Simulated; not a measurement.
## NdPd3: spectral function in the small cell's zone

Wanted: the spectral function A(k,E) of NdPd3 along the parent's path. Spin–orbit coupling is left out of the bands unless a step names it.

Program: an electronic-structure code. Level of theory: DFT, LDA+U, plane-wave PAW, default files, scalar-relativistic, in the first sound run; inputs show where later runs differ. Results are calculated unless marked as measured.

In doubt: a part-filled 4f shell, where there is one, can sit in one of many states, so energies may not be the lowest and differences between runs may mislead; derivatives with an open 4f shell can jump between states, which bears on forces and vibrations.

## 1. Set-up

The structure is cubic, space group Pm-3m (No. 221). Conventional cell: a = 4.125 Å, b = 4.125 Å, c = 4.125 Å, α = 90.00°, β = 90.00°, γ = 90.00°. Nearest to Nd lie 12 Pd at 2.92 Å. Nearest to Pd lie 8 Pd at 2.92 Å and 4 Nd at 2.92 Å. Farther neighbours are not listed.

## 2. Unfolding onto the small cell

The supercell folds the bands of 4 small cells together. Projecting each state on the small cell's wave vectors undoes that and gives the initial-state part of what angle-resolved photoemission maps, without matrix elements.

File input.yaml:

```yaml
crystal:
  lattice:
    - [4.125, 0.0, 0.0]
    - [0.0, 4.125, 0.0]
    - [0.0, 0.0, 4.125]
  atoms:
    - { symbol: Nd, position: [0.0, 0.0, 0.0], spin: 3.0 }
    - { symbol: Pd, position: [0.5, 0.5, 0.0] }
    - { symbol: Pd, position: [0.5, 0.0, 0.5] }
    - { symbol: Pd, position: [0.0, 0.5, 0.5] }
magnetization:
  spin_polarized: true
kpoints:
  mp_grid: { grid: [8, 8, 8] }
  band_path:
    path:
      - [[0.0, 0.0, 0.0], [0.0, 0.5, 0.0], [0.5, 0.5, 0.0], [0.0, 0.0, 0.0], [0.5, 0.5, 0.5], [0.0, 0.5, 0.0]]
      - [[0.5, 0.5, 0.5], [0.5, 0.5, 0.0]]
    npoints: 8
scf:
  occupations: { method: fermi_dirac, width: 0.05 }
  n_extra_bands: 10
hamiltonian:
  xc: lda
  pseudopotentials: { kind: paw }
  hubbard: [{ species: Nd, l: f, u_eff: 6 }]
output:
  forces: true
  stress: true
  dos:
    projected: true
    de: 0.05
    e_range: [-30, 12]
    nscf_kmesh: { grid: [12, 12, 12] }
  fatbands: true
  eigenstates:
    kpoints:
      - [0.0, 0.0, 0.0]
      - [0.0, 0.08333333, 0.0]
      - [0.0, 0.16666667, 0.0]
      - [0.0, 0.25, 0.0]
      - [0.0, 0.33333333, 0.0]
      - [0.0, 0.41666667, 0.0]
      # [... 44 more points ...]
      - [0.16666667, 0.0, 0.0]
      - [0.08333333, 0.0, 0.0]
    e_range: [-9.0, 4.0]
    unfold: { supercell_matrix: [[-1, 1, 1], [1, -1, 1], [1, 1, -1]] }
```

Started as:

```sh
> dft run input.yaml --threads 4 --pin off --max-ram 10240MiB --backend cpu --events-out ev --progress --plain --runs-dir out
```

Numbers of over 12 decimals in the logs are rounded to 6 here.

Output:

```text
Nd: projections on atomic orbitals take those of the free atom [Kr 4d10] 4f4 5s2 5p6 5d0 6s2, of charge +0.00 (hamiltonian.pseudopotentials.projection_atoms); the dataset's partial waves leave at most 1.1e-3 of an orbital's norm unspanned inside its sphere
Pd: projections on atomic orbitals take those of the free atom [Ar 3d10] 4s2 4p6 4d10, of charge +0.00 (hamiltonian.pseudopotentials.projection_atoms); the dataset's partial waves leave at most 1.0e-5 of an orbital's norm unspanned inside its sphere
scf.n_extra_bands = 10 over 34 filled bands (N_el = 68.0): the run solves 44 bands
Engine: dft, aarch64-unknown-linux-gnu
Pseudopotentials: kind: paw
Pseudopotential: Nd, paw, valence charge 14, recommended cutoff 420 eV (normal), Nd.paw
Pseudopotential: Pd, paw, valence charge 18, recommended cutoff 420 eV (normal), Pd.paw
Functional definition: SPW92
  exchange = slater_x
  correlation = pw_c
Crystal: 4 atoms, lattice volume = 70.189 Å³
Basis set: ecut = 420 eV, 1357 PW (Γ)
Bands: 48, of which v1, the nominal top of the filled ones, is band 34 counted from 1 (33 counted from 0)
Symmetry: 48 space group operations
Space group: Pm-3m (ITA 221), of the structure as read, at distance tolerance 4.1e-5 Å
Magnetic group: BNS 221.92 (UNI 1594), of the structure as read, at distance tolerance 4.1e-5 Å
k-points: 35 of 512
Non-local potential: Nd, projectors of the file, l = 0: 3, l = 1: 2, l = 2: 2, l = 3: 3
Non-local potential: Pd, projectors of the file, l = 0: 2, l = 1: 2, l = 2: 2, l = 3: 1
PAW form: soft (Blöchl's): semilocal exchange-correlation on the pseudo side does not see the compensation charge
PAW frozen core: Nd, regenerated for the run's functional, and the local potential with it (the file was generated under x = pbe(κ = 0.804, μ = 0.219515), c = pbe(β = 0.066725))
PAW frozen core: Pd, regenerated for the run's functional, and the local potential with it (the file was generated under x = pbe(κ = 0.804, μ = 0.219515), c = pbe(β = 0.066725))
PAW one-centre angular grid: Nd, 590 points (default); XC on 64 Gauss nodes
PAW one-centre angular grid: Pd, 590 points (default); XC on 64 Gauss nodes
Initial density: superposition of atomic densities (chi_scale 0.1, normalization cell, long waves kept (reshape's long-wave potential 0.00 eV rms))
Initial wavefunctions: pseudopotential atomic-orbital guess
Functional: x = slater, c = lda
SCF iter   1: F=—  HF=-27708.287261 eV  |F-HF|=—  |Δ(HF+E_count)|=         —  Δρ=2.07e-1 (↑2.07e-1 ↓2.05e-1)  dr2=2.12e2  dr2_m=6.83e-1  M=3.092 μB ∫|m|=3.309 μB  β_m=0.30  ethr=3.10e-3  ⟨swp⟩=5.7  Hψ=11808  notcnv=0  defer=50
preconditioner: auto → Kerker (q_TF=auto, 2.714 Å⁻¹)  [metal: Δε(μ)=0.014 eV  Ē_g=9.211 eV  σ=0.050 eV  W_gap=0.07  n_scr=26 (ndim 8)  ℏωp=28.7 eV  f_vac=0.000  D(μ)=4.21/eV (n_scr^D=32)]
spin=Collinear: Kerker preconditioning applied to the charge; magnetization (m = ρ↑ − ρ↓) channel mixes plain (no charge-response kernel on spin).
SCF iter   2: F=—  HF=-27680.256673 eV  |F-HF|=—  |Δ(HF+E_count)|=    2.80e1  Δρ=4.10e-2 (↑4.08e-2 ↓4.10e-2)  dr2=4.99e0  dr2_m=3.39e-1  M=3.080 μB ∫|m|=3.133 μB  β_m=0.32  ethr=3.10e-3  ⟨swp⟩=2.9  Hψ=7571  notcnv=0  defer=1
SCF iter   3: F=—  HF=-27679.635211 eV  |F-HF|=—  |Δ(HF+E_count)|=   6.21e-1  Δρ=2.45e-2 (↑2.45e-2 ↓2.40e-2)  dr2=1.03e0  dr2_m=1.42e-1  M=3.024 μB ∫|m|=3.094 μB  β_m=0.60  ethr=3.10e-3  ⟨swp⟩=2.5  Hψ=4362  notcnv=0
SCF iter   4: F=—  HF=-27679.409251 eV  |F-HF|=—  |Δ(HF+E_count)|=   2.26e-1  Δρ=2.91e-3 (↑2.91e-3 ↓2.58e-3)  dr2=3.02e-2  dr2_m=1.24e-4  M=3.016 μB ∫|m|=3.080 μB  β_m=0.62  ethr=1.51e-3  ⟨swp⟩=2.9  Hψ=6301  notcnv=0
SCF iter   5: F=—  HF=-27679.423378 eV  |F-HF|=—  |Δ(HF+E_count)|=   1.41e-2  Δρ=1.91e-3 (↑1.91e-3 ↓1.44e-3)  dr2=1.38e-2  dr2_m=4.67e-4  M=3.019 μB ∫|m|=3.128 μB  β_m=0.79  ethr=4.44e-5  ⟨swp⟩=2.2  Hψ=5267  notcnv=0
SCF iter   6: F=—  HF=-27679.420527 eV  |F-HF|=—  |Δ(HF+E_count)|=   2.85e-3  Δρ=8.12e-4 (↑8.12e-4 ↓7.26e-4)  dr2=4.64e-3  dr2_m=3.81e-5  M=3.020 μB ∫|m|=3.145 μB  β_m=0.78  ethr=2.03e-5  ⟨swp⟩=2.3  Hψ=5448  notcnv=0
SCF iter   7: F=—  HF=-27679.420665 eV  |F-HF|=—  |Δ(HF+E_count)|=   1.38e-4  Δρ=5.61e-4 (↑5.61e-4 ↓4.18e-4)  dr2=1.82e-3  dr2_m=6.15e-6  M=3.021 μB ∫|m|=3.157 μB  β_m=0.89  ethr=6.82e-6  ⟨swp⟩=1.3  Hψ=3409  notcnv=0
SCF iter   8: F=—  HF=-27679.420178 eV  |F-HF|=—  |Δ(HF+E_count)|=   4.87e-4  Δρ=1.81e-4 (↑1.43e-4 ↓1.81e-4)  dr2=1.47e-4  dr2_m=2.52e-6  M=3.022 μB ∫|m|=3.159 μB  β_m=0.93  ethr=2.68e-6  ⟨swp⟩=2.1  Hψ=4455  notcnv=0
SCF iter   9: F=—  HF=-27679.420081 eV  |F-HF|=—  |Δ(HF+E_count)|=   9.67e-5  Δρ=8.15e-5 (↑8.15e-5 ↓7.47e-5)  dr2=2.01e-5  dr2_m=7.84e-7  M=3.022 μB ∫|m|=3.158 μB  β_m=0.97  ethr=2.17e-7  ⟨swp⟩=1.5  Hψ=3601  notcnv=0
Bands: 44, of which v1, the nominal top of the filled ones, is band 34 counted from 1 (33 counted from 0)
Symmetry: 24 space group operations
k-points: 45 of 512
Initial density: handed on by an earlier stage of this run
SCF iter   1: F=—  HF=-27679.422472 eV  |F-HF|=—  |Δ(HF+E_count)|=         —  Δρ=2.23e-2 (↑2.23e-2 ↓1.68e-4)  dr2=3.98e-2  dr2_m=7.98e-2  M=3.025 μB ∫|m|=3.148 μB  ethr=1.47e-6  ⟨swp⟩=7.9  Hψ=20827  notcnv=0  defer=18
iteration 1: the SCF starts in the orbital order of the open f shells that the search before it chose, by its bands or by converging an SCF in each of two, with that order's moments; no other order was found more than 0.2 meV higher (one found slightly lower counts as degenerate)
preconditioner: auto → Kerker (q_TF=auto, 2.714 Å⁻¹)  [metal: Δε(μ)=0.138 eV  Ē_g=8.015 eV  σ=0.050 eV  W_gap=0.49  n_scr=26 (ndim 8)  ℏωp=28.7 eV  f_vac=0.000  D(μ)=1.39/eV (n_scr^D=6)]
spin=Collinear: Kerker preconditioning applied to the charge; magnetization (m = ρ↑ − ρ↓) channel mixes plain (no charge-response kernel on spin).
SCF iter   2: F=—  HF=-27679.424519 eV  |F-HF|=—  |Δ(HF+E_count)|=   2.05e-3  Δρ=1.03e-3 (↑1.03e-3 ↓5.34e-4)  dr2=2.13e-3  dr2_m=1.10e-4  M=3.023 μB ∫|m|=3.143 μB  β_m=0.30  ethr=1.47e-6  ⟨swp⟩=3.6  Hψ=8316  notcnv=0
SCF iter   3: F=—  HF=-27679.423948 eV  |F-HF|=—  |Δ(HF+E_count)|=   5.71e-4  Δρ=5.41e-4 (↑5.41e-4 ↓2.78e-4)  dr2=5.73e-4  dr2_m=3.42e-5  M=3.024 μB ∫|m|=3.141 μB  β_m=0.43  ethr=1.47e-6  ⟨swp⟩=2.0  Hψ=6675  notcnv=0
SCF iter   4: F=—  HF=-27679.423762 eV  |F-HF|=—  |Δ(HF+E_count)|=   1.86e-4  Δρ=1.29e-4 (↑1.29e-4 ↓1.06e-4)  dr2=4.92e-5  dr2_m=3.07e-6  M=3.025 μB ∫|m|=3.139 μB  β_m=0.57  ethr=8.43e-7  ⟨swp⟩=2.0  Hψ=6778  notcnv=0  defer=2
SCF iter   5: F=—  HF=-27679.423747 eV  |F-HF|=—  |Δ(HF+E_count)|=   1.50e-5  Δρ=4.73e-5 (↑4.73e-5 ↓3.98e-5)  dr2=7.34e-6  dr2_m=3.63e-7  M=3.025 μB ∫|m|=3.138 μB  β_m=0.71  ethr=7.23e-8  ⟨swp⟩=2.1  Hψ=5459  notcnv=0  defer=2
SCF iter   6: F=—  HF=-27679.423746 eV  |F-HF|=—  |Δ(HF+E_count)|=   1.54e-6  Δρ=1.62e-5 (↑1.62e-5 ↓1.23e-5)  dr2=4.41e-7  dr2_m=2.52e-8  M=3.025 μB ∫|m|=3.138 μB  β_m=0.86  ethr=1.08e-8  ⟨swp⟩=2.0  Hψ=5842  notcnv=0  defer=2
SCF iter   7: F=-27679.423746 eV  HF=-27679.423746 eV  |F-HF|=7.98e-9  |Δ(HF+E_count)|=   5.01e-8  Δρ=2.95e-6 (↑2.95e-6 ↓2.26e-6)  dr2=2.49e-8  dr2_m=1.22e-9  M=3.025 μB ∫|m|=3.138 μB  ethr=1.47e-10  ⟨swp⟩=5.9  Hψ=15855  notcnv=0
SCF 1 converged in 7 iterations: F = -27679.423746 eV  dr2 = 2.49e-8
  greatest PAW one-centre occupation: 0.998 electrons in one spin orbital (limit 2), on the Pd atom at site 3 (counted from 0), in its partial waves of l = 0
NSCF: frozen V_eff on 50 k-points
NSCF: frozen V_eff on 119 k-points
[...]
SCF converged after 16 iterations (9 of them in the search for the orbital order of the open f shells)
Magnetization: 3.0248 μB (35.5124 up, 32.4876 down)
Absolute magnetization: 3.1378 μB (∫|ρ↑−ρ↓|, with the PAW one-centre terms)
Spin contamination: 0.0272 ħ² per cell (⟨S²⟩ above its minimum at these occupations)
Per-site moments (μB) at R_I (Å): [(2.971005, 1.203186), (-0.013625, 1.203186), (-0.013625, 1.203186), (-0.013625, 1.203186)]
Free energy (F): -27679.423746 eV
Harris-Foulkes:  -27679.423746 eV  (|F-HF|=7.98e-9)
Internal energy: -27679.412375 eV  (E = F + TS)
E sigma→0 (E₀):  -27679.418061 eV
Entropy (-TS):   -0.011370 eV (-2.843 meV/atom)
Fermi energy:    17.929404 eV
--- Per-component energies (eV) ---
  E_band       = -444.229839
  E_kinetic    = 1916.902494
  E_local      = -6439.089461  (includes V_loc(G=0)·N_el)
  E_nonlocal   = 709.994536
  E_hartree    = 2642.207020
  E_xc         = -732.222352
  E_vxc        = -884.299405  (∫ρ·V_xc dr)
  E_hubbard    = 0.479470  (on-site DFT+U / exact-exchange correction)
  E_vhub       = -8.447436  (the Hubbard potential's part of the band-sum identity)
  E_paw        = -16482.355248  (= ΣΔE_a)
  E_vpaw       = -1023.707756  (= ΣTr[D̂ρ^β])
  E_aug_tail   = 0.000552  (compensation charges beyond the density's cutoff)
  E_ewald      = -9298.082997
  E_core_change = 2.753611  (= ΣΔE_core)
  E_smearing   = -0.011370  (= −TS)
  E_closure    = -0.000000  (closes the sum)
  Σ components = -27679.423746   (vs F -27679.423746, Δ=0.00e0)
--- Forces (eV/Å), atoms counted from 1 ---
  atom   1  Nd    -0.00000000     0.00000000    -0.00000000
  atom   2  Pd     0.00000000    -0.00000000     0.00000000
  atom   3  Pd     0.00000000    -0.00000000    -0.00000000
  atom   4  Pd     0.00000000    -0.00000000    -0.00000000
  max |Σ_I F_I| component: 1.19e-28 eV/Å
--- Stress (GPa, compression-positive) ---
       -4.519832       0.000000       0.000000
        0.000000      -4.519832       0.000000
        0.000000       0.000000      -4.519832
  P = ⅓ Tr σ = -4.5198 GPa (-45.198 kbar)
--- Band table (eV; the first three rows and the last of 90) ---
  k-point 0 ↑: bands = [... 30 lower, 16.9698, 17.4453, 17.9016, 17.9016, 17.9016, 20.0609, 20.0609, 20.0609, ... 6 higher]
  k-point 1 ↑: bands = [... 30 lower, 16.9917, 17.3536, 17.6214, 17.6308, 17.9019, 19.9974, 20.0673, 20.0826, ... 6 higher]
  k-point 2 ↑: bands = [... 30 lower, 16.9669, 16.9965, 17.0162, 17.1209, 17.9026, 18.9135, 20.0762, 20.1181, ... 6 higher]
  k-point 44 ↓: bands = [... 30 lower, 17.5706, 18.8546, 20.5956, 20.5956, 20.5956, 20.9785, 20.9785, 20.9785, ... 6 higher]
Occupation matrices written to <dir>
```

Run time: 36 s. Hardware: 4 threads of Arm Neoverse V1, shared host; peak memory 0.79 GiB.

In the SCF lines HF is the Harris–Foulkes energy and dr2 the Hartree energy of the density residual, in eV; the loop may stop once dr2 is under the threshold and the program's other checks hold. Hψ counts applications of the Hamiltonian.

Numbers from this step:

```yaml
free_energy: -27679.4237 eV
energy_at_zero_smearing: -27679.4181 eV
smearing_term_ts: 0.01137 eV
fermi_energy: 17.93 eV
magnetization: 3.025 μB
absolute_magnetization: 3.138 μB
site_moments: 2.971, -0.01363, -0.01363, -0.01363 μB
symmetry_operations: 24
pressure: -4.520 GPa
zero_of_energy: Fermi level
share_of_occupied_states_in_no_projected_shell: 0.013 of the occupied states in the window
dos_at_the_fermi_level: 1.167 states/eV/cell
```

A(k,E), total, spin up over k along the path and E. Zero: Fermi level.

Ten even steps from '_' (0.01 eV⁻¹) to '@' (3.09 eV⁻¹), each cell a mean:
```
----==++++==----====++****++==------====++++++******++==----
::::..::::--::::..............::::::::..::--::::..::::..::::
________________________________________..__________________
__________..________________________________________________
________..__....__________________________..__________......
________..::====::..______________________::::::......::::==
==--::----==::::--::......__..--====::....::..::....__..--..
--====++--..____--==------==++==----==++++____..::::::--..__
::==++--::______..::==--==****--::::==##**------==::..::____
@@##::..______..__..++**++--==%%@@@@##==--======--==--..____
..::--::________..::--++++--::..........::--------++++..____
____::--::______--==----====..______......____..====--==..__
::::--++##++--++++==::....--::::::::::::::------::::--++**--
::::==--==####**==----------==::::::--++++======--------++##
__..::____..--::..__________::..____::..__....__________..--
..::__________________________--......______________________
--..__________________________..--::________________________
____________________________________________________________
____________________________________________________________
____________________________________________________________
____________________________________________________________
____________________________________________________________
```
Columns: k along the path (Å⁻¹) from 0 to 6.84 (not evenly spaced); rows upwards: E (eV) from -8.79 to 2.47.

A(k,E), total, spin dn over k along the path and E. Zero: Fermi level.

Ten even steps from '_' (0.01 eV⁻¹) to '@' (3.02 eV⁻¹), each cell a mean:
```
______::....________..::::..____________..........::::..____
__________..________________________________________________
________________________________________..__________________
____________________________________________________________
________..__....______________________________________......
________..::====::..______________________::::::......::::==
==--::----==::::--::......__..--==--::__..::..::....__..--::
--======--..__..--==::::::--++==----++++==____..::..::--..__
::==**==::______..--++++**##**--::::==##**==----==--::::____
@@##::..____........++##++--++%%@@@@##==----====--==--..__..
....--::________..::--==++--::..........::--------++++..____
____::==::______--------==--..________....____..====--==____
__..::==**==::====--::____::....____..........::....::--++::
__..::__..++++==::..________::______..------::::______..--++
__....____..::..____________....____::______..__________..::
..::__________________________::..::..______________________
--______________________________--::________________________
____________________________________________________________
____________________________________________________________
____________________________________________________________
____________________________________________________________
____________________________________________________________
```
Columns: k along the path (Å⁻¹) from 0 to 6.84 (not evenly spaced); rows upwards: E (eV) from -8.79 to 2.47.

(Part 1 of 3 ends here.)

[Logs are printed without paths, hosts, clocks, repeated set-up lines and the standing remarks that a program may print on its own settings, such as how far it seeks lower states.]

[Hosts, paths, dates, database ids (printed as entryN), source tags and the programs' standing remarks are cut or masked in the printed files.]

[Maps of the electrostatic potential energy from the program leave out the sawtooth potential of an applied field or a dipole correction, so their vacuum need not be flat; work functions include it.]
